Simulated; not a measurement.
# V_H (+1) in a 64-atom cell of AlH3 (Fd-3m), part 2 of 2

Aim: the structure, spin and electronic states of V_H in AlH3 (Fd-3m) with charge +1. The model is a cell of 64 host atoms with 1 H taken out.

Plane-wave PAW DFT, PBEsol; relaxation and single points of a defect supercell at fixed charge in a uniform background.

So far: Set-up; Relaxing the atoms, PBEsol.

### 3. Single point on the relaxed structure

Level of this step: plane-wave PAW DFT, PBEsol; single point of a charged defect supercell on the structure relaxed with PBEsol.

The relaxed structure is kept and the sampling changed to a 2×2×2 shifted mesh. This run also reports how far each state near the gap is spread.

The sampling is now a 2×2×2 shifted mesh.

File qp1.point/input.yaml:

```yaml
crystal:
  checkpoint: "../qp1.relax.run"
  host: checkpoint
total_charge: 1
basis:
  ecutwfc: 420
  xc_grid: 2
hamiltonian:
  xc: pbesol
kpoints:
  mp_grid: { grid: [2, 2, 2], shift: [0.5, 0.5, 0.5] }
scf:
  occupations: { method: fermi_dirac, width: 0.01 }
  max_iter: 80
output:
  forces: true
  eigenvalues: true
  charged_corrections:
    epsilon: 3.61
    static_epsilon: 7.73
    defect_position: [0.5, 0.696701, 0.5]
  eigenstates: { localisation: true }
  populations: true
  band_densities: [{ bands: [v1, v1] }, { bands: [c1, c1] }]
  write_density: true
  write_potential: true
  volumetric_format: npy
checkpoint:
  read: "../qp1.relax.run"
  write: "../qp1.point.run"
  compress: false
  write_wavefunctions: false
  write_every: 100000
```

Started as:

```console
$ dft run input.yaml --threads 4 --pin off --max-ram 7536MiB --backend cpu --events-out ev --progress --plain --runs-dir out
```

Numbers of over 12 decimals in the logs are rounded to 6 here.

The program printed:

```text
[...]
crystal.checkpoint: the structure is that of <dir>, a `relax` run, at its step 20: its result, under pbesol at a charge of 1 e; 63 atoms read, 0 with a starting moment; crystal.structure_sha256 for this input is
[...]
Crystal: 63 atoms, lattice volume = 734.122 Å³
Basis set: ecut = 420 eV, 14363 PW (Γ), exchange–correlation on 128×128×128 points (8 copies of the dense FFT grid, shifted against one another)
Bands: 110, of which v1, the nominal top of the filled ones, is band 47 counted from 1 (46 counted from 0)
Symmetry: 1 space group operations
[...]
k-points: 4 of 8 (time reversal used)
[...]
iter 1 solved again at ethr=3.83e-6 eV; its pass at ethr=3.10e-3 eV (dr2=3.60e-3 eV) is discarded
[...]
SCF iter   5: F=-9128.237195 eV  HF=-9128.237195 eV  |F-HF|=7.12e-8  |Δ(HF+E_count)|=   2.28e-7  Δρ=1.95e-6  dr2=5.55e-8  ethr=1.06e-10  ⟨swp⟩=11.2  Hψ=2644  notcnv=0
SCF 1 converged in 5 iterations: F = -9128.237195 eV  dr2 = 5.55e-8
[...]
WARN: The input density's exchange-correlation potential varies sharply where the density is thin. Do not read a vacuum level from v_tot or v_xc, or from such a field of the output density. [...]
SCF converged after 5 iterations
Free energy (F): -9128.237195 eV
[...]
Internal energy: -9128.237195 eV  (E = F + TS)
E sigma→0 (E₀):  -9128.237195 eV
Fermi energy:    0.945731 eV
[...]
--- Forces (eV/Å), atoms counted from 1 ---
  atom   1  Al    -0.00329435     0.00080576    -0.00784316
  atom   2  Al    -0.00179643     0.00247464     0.00595904
  [... 3 atoms left out ...]
  atom   6  Al    -0.01615484    -0.02139987    -0.03193730
  [... 9 atoms left out ...]
  atom  16  Al    -0.00076445    -0.01745788     0.00207527
  [... 3 atoms left out ...]
  atom  20  H      0.01861304     0.00122991     0.00196212
  [... 3 atoms left out ...]
  atom  24  H      0.02384832     0.01610824    -0.01406800
  [... 8 atoms left out ...]
  atom  33  H     -0.01039299    -0.00468111    -0.00010202
  [... 5 atoms left out ...]
  atom  39  H     -0.00732845     0.01727837     0.01716396
  [... 1 atom left out ...]
  atom  41  H     -0.00634708     0.02080143     0.01505843
  [... 5 atoms left out ...]
  atom  47  H     -0.01639216    -0.02989369     0.01826740
  [... 9 atoms left out ...]
  atom  57  H      0.00683689     0.00245536    -0.00278185
  [... 5 atoms left out ...]
  atom  63  H      0.01223411    -0.03125088    -0.01997057
  max |Σ_I F_I| component: 6.66e-5 eV/Å
--- Charged-cell corrections in eV (Makov–Payne, q = +1.000 e, ε = 3.610 of the electrons, 7.730 with the ions) ---
[...]
E_corr1          = +0.627283  (monopole, q²α_M/2εL)
  F Makov-Payne    = n/a  (the rows are of the electrons' constant alone; dft place-levels tells what screens the charge)
[...]
--- Band table (eV) ---
[...]
[... further k-points left out ...]
--- Löwdin populations: 63 sites ---
  site symbol       q [e]
     0     Al      2.2882
     1     Al      2.2864
  [... 3 atoms left out ...]
     5     Al      2.2468
  [... 9 atoms left out ...]
    15     Al      2.2468
  [... 3 atoms left out ...]
    19      H      1.2001
  [... 3 atoms left out ...]
    23      H      1.1993
  [... 8 atoms left out ...]
    32      H      1.1996
  [... 5 atoms left out ...]
    38      H      1.1989
  [... 1 atom left out ...]
    40      H      1.1778
  [... 5 atoms left out ...]
    46      H      1.1760
  [... 9 atoms left out ...]
    56      H      1.1978
  [... 5 atoms left out ...]
    62      H      1.1966
  spilling = 0.014035 (of n_electrons = 94.000000)
--- Band densities, each state counted as filled ---
  window                                       electrons  max residual (eV)  cut levels
  bands: [v1, v1]                               2.000000             2.8e-9           0
  bands: [c1, c1]                               2.000000             2.0e-4           0
```

The job ended after 17 s (4 threads of Arm Neoverse V1, shared host; peak memory 1.7 GiB; 66 s of CPU time).

Under PBEsol at a 2×2×2 shifted mesh the largest force component on this structure is 0.03 eV/Å.

From eigenstates.tsv, first k-point; energies on the run's zero. The participation number counts the atoms that a state is spread over, of 63; bands count from 0.

| spin | band | energy (eV) | occupation | participation | largest share on | share |
| --- | --- | --- | --- | --- | --- | --- |
| both | 41 | -1.580 | 2.00 | 38.2 | H29 | 0.06 |
| both | 42 | -1.431 | 2.00 | 35.7 | H30 | 0.06 |
| both | 43 | -1.152 | 2.00 | 35.6 | H62 | 0.06 |
| both | 44 | -1.053 | 2.00 | 39.9 | H63 | 0.06 |
| both | 45 | -0.791 | 2.00 | 31.1 | H54 | 0.07 |
| both | 46 | -0.601 | 2.00 | 40.6 | H38 | 0.05 |
| both | 47 | 2.485 | 0.00 | 32.3 | H20 | 0.07 |
| both | 48 | 3.180 | 0.00 | 54.5 | Al5 | 0.04 |
| both | 49 | 3.229 | 0.00 | 55.4 | Al15 | 0.03 |
| both | 50 | 3.333 | 0.00 | 49.1 | Al6 | 0.04 |
| both | 51 | 3.511 | 0.00 | 48.7 | Al4 | 0.05 |

Under PBEsol at the first k-point of a 2×2×2 shifted mesh, the highest filled state is spread over 41 of 63 atoms, and the lowest empty one, 3.09 eV above it, is spread over 32 of 63 atoms.

Valence electrons by atom (Löwdin), nearest atoms first, with the excess over far atoms of the same element, which can also hold differences between inequivalent host sites (the log counts sites from 0):

| atom | distance from the centre (Å) | electrons | excess |
| --- | --- | --- | --- |
| H20 | 1.90 | 1.200 | 0.004 |
| H24 | 1.91 | 1.199 | 0.003 |
| Al6 | 1.98 | 2.247 | -0.041 |
| Al16 | 1.98 | 2.247 | -0.040 |
| H41 | 2.21 | 1.178 | -0.018 |
| H47 | 2.21 | 1.176 | -0.020 |
| H63 | 2.35 | 1.197 | 0.001 |
| H57 | 2.36 | 1.198 | 0.002 |

Smooth density of the highest filled band in the ab plane at fractional z = 0.500, through the centre, with atoms of H within 0.45 Å of it.

Ten steps, logarithmic in the rise over the least value, from '_' (0.00 × 1e-2 Å⁻³) to '@' (7.46 × 1e-2 Å⁻³), each cell a mean:
```
__..==##@@@@##==::______________..--++%%@@%%**--__
____--++####++--..________________::==**##**==..__
--::..--====--..____________________::--==--::..::
++==::....::::....________________..::::::..::--++
##++==::::--====::..____________::--====--::--==**
**++------==++++==::..________..--++**++==----==++
==--::::--==++++==::..______..::--++**++==::::::--
........::--====--::............::--==--::........
__________....::..................::::....________
__________..::--::......::::....::----::..________
________..--++**++--....::::..::==****==--..______
______..::++##%%##++........__--**%%%%**==::______
______..--++%%@@%%++::__....__--**%%@@##==::______
________::==**##**==::..::::..--++####++--..______
________..::======--::--==--::::--====--..________
__________....::::::--==**++--::..::....__________
..........::--::::::--==**++==::::::--::::........
==--::::--==++==--::::--====--::::--====--::::::--
**++--::--==++==--::....::::....::--==++==--::==**
##++--::::------::..____________..::------::::==**
++==::..::::::....________________..::::::::..--++
--::..--====--::..________________..::======::..::
____--++####++--..________________::==**##**==..__
__..==##@@@@##==::______________..--**%%@@%%**--__
```
Columns run along a (9.0 Å), rows up along b (9.0 Å). Atoms in or near the plane, at fractional coordinates: H at (0.00, 0.79), H at (0.50, 0.31), H at (0.00, 0.19), H at (0.28, 0.48), H at (0.80, 0.99), H at (0.20, 0.99), H at (0.72, 0.48), H at (0.26, 0.74), H at (0.75, 0.24), H at (0.25, 0.24), H at (0.74, 0.74).

Smooth density of the lowest empty band in the ab plane at fractional z = 0.500, through the centre, with atoms of H within 0.45 Å of it.

Ten steps, logarithmic in the rise over the least value, from '_' (0.000 Å⁻³) to '@' (0.057 Å⁻³), each cell a mean:
```
........::::..........................::::........
::--======--::____....::::::::....__..::======--::
--==******++==..__..::--------::..__--++******++==
==**######**++::..--====++++==--::..==**######**++
****########++::::++**********++==..==**######****
==++**####**++--++**##%%%%%%%%##**--==**####****++
::--++++++++--==**%%%%@@@@@@@@%%##++--==++++++==--
__::------::::++##@@@@@@@@@@@@@@%%##==::------::..
____........--**##@@@@@@@@@@@@@@%%##==::........__
__________..--++##%%%%@@@@@@@@%%%%**==::__________
____________..--++****########****==::..__________
__________........::------------::......__________
________..::--==--::....____..::--====--..________
________..--==++++==--......::--==++++--::..______
________..--======--::::::::::--==++==--::..______
________..::--==------++##**==----====--::..______
________..::--------++##%%%%**==------::..________
________....::::::--++**####++==--::::::..________
::..::::......::::--==++++++==--::::........::..::
--::------::::..::::--======----::::..::::--------
::::--======--::::::::------::::::::::--======--::
..::--==++====--::::::::::::::::::::--==++++==--::
..::--==++++==--::..............::::--==++==--::..
......::==++--::::................::--==++--::....
```
Columns run along a (9.0 Å), rows up along b (9.0 Å). Atoms in or near the plane, at fractional coordinates: H at (0.00, 0.79), H at (0.50, 0.31), H at (0.00, 0.19), H at (0.28, 0.48), H at (0.80, 0.99), H at (0.20, 0.99), H at (0.72, 0.48), H at (0.26, 0.74), H at (0.75, 0.24), H at (0.25, 0.24), H at (0.74, 0.74).

Valence density in the ab plane at fractional z = 0.500, through the centre, with atoms of H within 0.45 Å of it. It is the smooth field of the valence electrons, not physical close to the nuclei.

Values in e/Å³, 13 rows by 16 columns, each cell a mean:
```
0.1 0.2 0.5 0.8 0.2 0.0 0.0 0.0 0.0 0.0 0.0 0.1 0.6 0.7 0.2 0.1
0.3 0.2 0.2 0.2 0.1 0.0 0.0 0.0 0.0 0.0 0.0 0.1 0.1 0.2 0.2 0.3
1.1 0.3 0.1 0.2 0.2 0.1 0.0 0.0 0.0 0.0 0.1 0.2 0.2 0.1 0.2 0.7
0.3 0.1 0.1 0.2 0.4 0.2 0.1 0.0 0.0 0.0 0.1 0.3 0.3 0.1 0.1 0.2
0.0 0.0 0.0 0.1 0.1 0.1 0.1 0.0 0.0 0.1 0.1 0.1 0.1 0.0 0.0 0.0
0.0 0.0 0.0 0.1 0.2 0.2 0.1 0.1 0.1 0.1 0.2 0.2 0.1 0.0 0.0 0.0
0.0 0.0 0.0 0.2 0.7 0.6 0.2 0.1 0.1 0.1 0.4 0.8 0.4 0.1 0.0 0.0
0.0 0.0 0.0 0.1 0.3 0.3 0.2 0.2 0.2 0.2 0.3 0.4 0.2 0.0 0.0 0.0
0.0 0.0 0.0 0.1 0.2 0.2 0.2 0.7 1.0 0.3 0.2 0.2 0.1 0.0 0.0 0.0
0.3 0.1 0.1 0.3 0.4 0.2 0.1 0.3 0.4 0.2 0.1 0.3 0.3 0.1 0.1 0.2
1.1 0.3 0.1 0.2 0.2 0.1 0.0 0.0 0.0 0.0 0.0 0.2 0.2 0.1 0.2 0.7
0.3 0.2 0.2 0.2 0.1 0.0 0.0 0.0 0.0 0.0 0.0 0.0 0.1 0.2 0.2 0.3
0.1 0.2 0.5 0.8 0.2 0.0 0.0 0.0 0.0 0.0 0.0 0.1 0.5 0.7 0.2 0.1
```
Columns run along a (9.0 Å), rows up along b (9.0 Å). Atoms in or near the plane, at fractional coordinates: H at (0.00, 0.79), H at (0.50, 0.31), H at (0.00, 0.19), H at (0.28, 0.48), H at (0.80, 0.99), H at (0.20, 0.99), H at (0.72, 0.48), H at (0.26, 0.74), H at (0.75, 0.24), H at (0.25, 0.24), H at (0.74, 0.74).

From the caveats of place-levels on the PBEsol run of this state at a 2×2×2 shifted mesh, each cut to its opening words:

- charge +1: it parts from the run at its places by a charge that spreads by about 2.2 Å along one vector (1.6 Å or more is wide), by its potential at epsilon 3.61, taken [...]
- charge +1: its alignment with the host at atomic sites is doubtful: the mean over the far sites moves by -0.0892 eV from their farther parts to their nearer, more than [...]

### 4. Summary of results

```
charge                                                                 : +1
total moment                                                           : none, the run has no spin polarisation
energy gained in the first finished relaxation of this state as set up : 1.80 eV, from the randomly displaced start
largest displacement from the ideal sites                              : 0.69 Å
atoms nearest to the centre                                            : H 1.90, H 1.91, Al 1.98, Al 1.98, H 2.21, H 2.21 Å
highest filled state at the first k-point                              : spread over 41 of 63 atoms
lowest empty state at the first k-point                                : 3.09 eV above it, spread over 32 of 63 atoms
```

**Reading.** At charge +1 the cell relaxes by 1.80 eV from its start (a figure that depends in part on that start) in its first finished relaxation; after the last one (PBEsol) atoms stand up to 0.69 Å from the ideal sites; at the first k-point the highest filled state is spread over 41 of 63 atoms and the lowest empty one lies 3.09 eV above it. place-levels (PBEsol) holds charge +1 at 0 μB, and puts (+1/0) at 1.74 eV (no change of the lowest state) above the valence top, with a gap of 2.94 eV. The energy fell by 1.802 eV from the randomly displaced start; against the sites as typed, H20 ends farthest off, by 0.69 Å, once the mean shift is taken out. Against a neutral run at the same places, place-levels reads the difference in charge as wide (2.20 Å where it is widest against the cell, wide from 1.56 Å); the carrier so read can be that of either run. What this leaves open: PBEsol makes the gap too small and tends to spread out bound carriers.

[Logs are printed without paths, hosts, clocks, repeated set-up lines and the standing remarks that a program may print on its own settings, such as how far it seeks lower states.]

[Hosts, paths, dates, database ids (printed as entryN), source tags and the programs' standing remarks are cut or masked in the printed files.]

[A defect's name tells the site on which it was built; relaxed atoms can leave that site.]

[For some hosts the program warned that the k-mesh of the response run may be too coarse for force constants and the static dielectric constant; such warnings are not shown here.]
